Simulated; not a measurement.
# Do the potentials matter for GW? NaCl (Halite) at Γ

Aim: G0W0 levels of NaCl (Halite) at Γ with PAW set soft_1, hard PAW, norm-conserving and all-electron data.

Main program and level: unnamed code; G0W0 on PBE, plane waves, several kinds of atomic data.

Report form: the programs' logs are mostly left out.

## Step 1: Starting point

It takes space group Fm-3m (No. 225, cubic). The conventional cell has a = 5.640 Å, b = 5.640 Å, c = 5.640 Å, α = 90.00°, β = 90.00°, γ = 90.00°. Nearest to Na lie 6 Cl at 2.82 Å. Nearest to Cl lie 6 Na at 2.82 Å. Farther neighbours and most contacts between anions are not listed.

The cell and positions come from the Crystallography Open Database and are kept as given unless a step says otherwise.

## Step 2: PAW set soft_1 data

Now the one-shot GW correction: screening in the RPA, then the self-energy of the levels asked for. This step takes PAW set soft_1 files.

This step: G0W0 on PBE, plane waves, PAW; PAW set soft_1.

Input file input.yaml:

```yaml
crystal:
  lattice:
    - [0.0, 2.82005, 2.82005]
    - [2.82005, 0.0, 2.82005]
    - [2.82005, 2.82005, 0.0]
  atoms:
    - { symbol: Na, position: [0.0, 0.0, 0.0] }
    - { symbol: Cl, position: [0.5, 0.5, 0.5] }
kpoints:
  mp_grid: { grid: [4, 4, 4] }
hamiltonian:
  xc: pbe
  pseudopotentials: { kind: paw, paw: { folder: soft_1 } }
scf:
  occupations: { method: fixed }
gw:
  n_empty_bands: 187
  ecut_chi: 150.0
  qp_bands: [v6, c3]
  qp_kpoints: [[0, 0, 0]]
  screening: { model: contour_deformation }
```

Command:

```console
dft run input.yaml --threads 4 --pin off --max-ram 138240MiB --backend cuda --events-out ev --progress --plain --runs-dir out --devices 1 --max-vram 26GiB
```

The job ended after 5.6 s (1 × NVIDIA H100 80GB HBM3 (shared by 3 runs) with 4 threads of AMD EPYC 7R13 (Zen 3), shared host; peak memory 1 GiB).

This step gave:

| Property | Result |
| --- | --- |
| bands summed | 195 |
| RPA ε∞ on this mesh (eigenvalues) | 2.364, 2.364, 2.364 |
| plane waves in the screening matrix | 169 |
| q-points in the mesh | 64 |
| least direct G0W0 gap on the computed points | 7.897 eV |

## Step 3: Hard PAW data

This step: G0W0 on PBE, plane waves, PAW.

Edit input.yaml of step 2 so:

```diff
@@ -12,3 +12,3 @@
   xc: pbe
-  pseudopotentials: { kind: paw, paw: { folder: soft_1 } }
+  pseudopotentials: { kind: paw, source: dft }
 scf:
```

It took 5.8 s on 1 × NVIDIA H100 80GB HBM3 (shared by 3 runs) with 4 threads; peak memory 1.1 GiB.

This step gave:

- bands summed: 195
- RPA ε∞ on this mesh (eigenvalues): 2.369, 2.369, 2.369
- plane waves in the screening matrix: 169
- q-points in the mesh: 64
- least direct G0W0 gap on the computed points: 7.877 eV

## Step 4: Norm-conserving data

This step: G0W0 on PBE, plane waves, norm-conserving pseudopotentials.

Edit input.yaml of step 3 so:

```diff
@@ -12,3 +12,3 @@
   xc: pbe
-  pseudopotentials: { kind: paw, source: dft }
+  pseudopotentials: { kind: nc }
 scf:
```

It took 6.4 s on 1 × NVIDIA H100 80GB HBM3 (shared by 3 runs) with 4 threads; peak memory 1.1 GiB; 8 s of CPU time.

Numbers from this step:

- bands summed: 195
- RPA ε∞ on this mesh (eigenvalues): 2.367, 2.367, 2.367
- plane waves in the screening matrix: 169
- least direct G0W0 gap on the computed points: 7.882 eV

## Step 5: All-electron data

This step: G0W0 on PBE, plane waves, all-electron datasets made for the crystal.

Edit input.yaml of step 4 so:

```diff
@@ -12,3 +12,3 @@
   xc: pbe
-  pseudopotentials: { kind: nc }
+  pseudopotentials: { kind: all_electron }
 scf:
```

The job ended after 12 s (1 × NVIDIA H100 80GB HBM3 (shared by 3 runs) with 4 threads; peak memory 1.8 GiB; 20 s of CPU time).

Numbers from this step:

```
bands summed                                 : 201
RPA ε∞ on this mesh (eigenvalues)            : 2.369, 2.369, 2.369
plane waves in the screening matrix          : 169
least direct G0W0 gap on the computed points : 7.892 eV
```

## Step 6: The levels at Γ

PBE levels at Γ, in eV from the top filled level at Γ, which need not be the valence top:

```csv
band,PAW set soft_1,hard PAW,norm-conserving,all-electron
v6,-20.825,-20.828,-20.845,-20.828
v5,-20.825,-20.828,-20.845,-20.828
v4,-12.656,-12.656,-12.656,-12.656
v3,0.000,0.000,0.000,0.000
v2,0.000,0.000,0.000,0.000
v1,0.000,0.000,0.000,0.000
c1,5.107,5.107,5.108,5.107
c2,11.032,11.034,11.037,11.033
c3,11.032,11.034,11.037,11.033
```

G0W0 levels at Γ, in eV from the top filled level at Γ, which need not be the valence top:

```csv
band,PAW set soft_1,hard PAW,norm-conserving,all-electron
v6,-24.125,-24.186,-24.203,-24.152
v5,-24.125,-24.186,-24.203,-24.152
v4,-11.963,-11.989,-11.978,-12.095
v3,0.000,0.000,0.000,0.000
v2,0.000,0.000,0.000,0.000
v1,0.000,0.000,0.000,0.000
c1,7.897,7.877,7.882,7.892
c2,14.194,14.169,14.177,14.185
c3,14.194,14.169,14.177,14.185
```

Times are wall times on 1 × NVIDIA H100 80GB HBM3 (shared by 3 runs) with 4 threads of AMD EPYC 7R13 (Zen 3), shared host, good to a factor of about two.

```csv
data,cutoff (eV),plane waves,electrons,time,host memory (GiB)
PAW set soft_1,420,893,16.0,5.6 s,1.0
hard PAW,700,1917,16.0,5.8 s,1.1
norm-conserving,1197,4279,16.0,6.4 s,1.1
all-electron,2805,15089,28.0,12 s,1.8
```

## Step 7: Summary of results

```json
{
 "PAW set soft_1": "direct gap at Γ 7.90 eV (start 5.11 eV)",
 "hard PAW": "direct gap at Γ 7.88 eV (start 5.11 eV)",
 "norm-conserving": "direct gap at Γ 7.88 eV (start 5.11 eV)",
 "all-electron": "direct gap at Γ 7.89 eV (start 5.11 eV)",
 "settings": "4×4×4 mesh, 187 empty bands, screening to 150 eV"
}
```

**Reading.** Against the all-electron run, the direct G0W0 gap at Γ differs by +0.01 eV (PAW set soft_1), −0.01 eV (hard PAW) and −0.01 eV (norm-conserving), and the starting gap by −0.0001, +0.001 and +0.001 eV. The largest difference in any level is +0.13 eV, for v4 on PAW set soft_1 data. All runs share mesh, empty bands and screening cutoff, which are modest; harder data converge more slowly in bands, so part of the differences is basis error.

[Paths, hosts, dates, memory and timing lines, banners, echoed tables and standing remarks are left out of the program output.]

[Logs are printed without paths, hosts, clocks, repeated set-up lines and the standing remarks that a program may print on its own settings, such as how far it seeks lower states.]

[Runs of the session that timed out or met a known fault of the program may be left out.]

[Cells called generated may have been cut or substituted from an entry of the Crystallography Open Database or the Materials Project.]

[Hosts, paths, dates, database ids (printed as entryN), source tags and the programs' standing remarks are cut or masked in the printed files.]
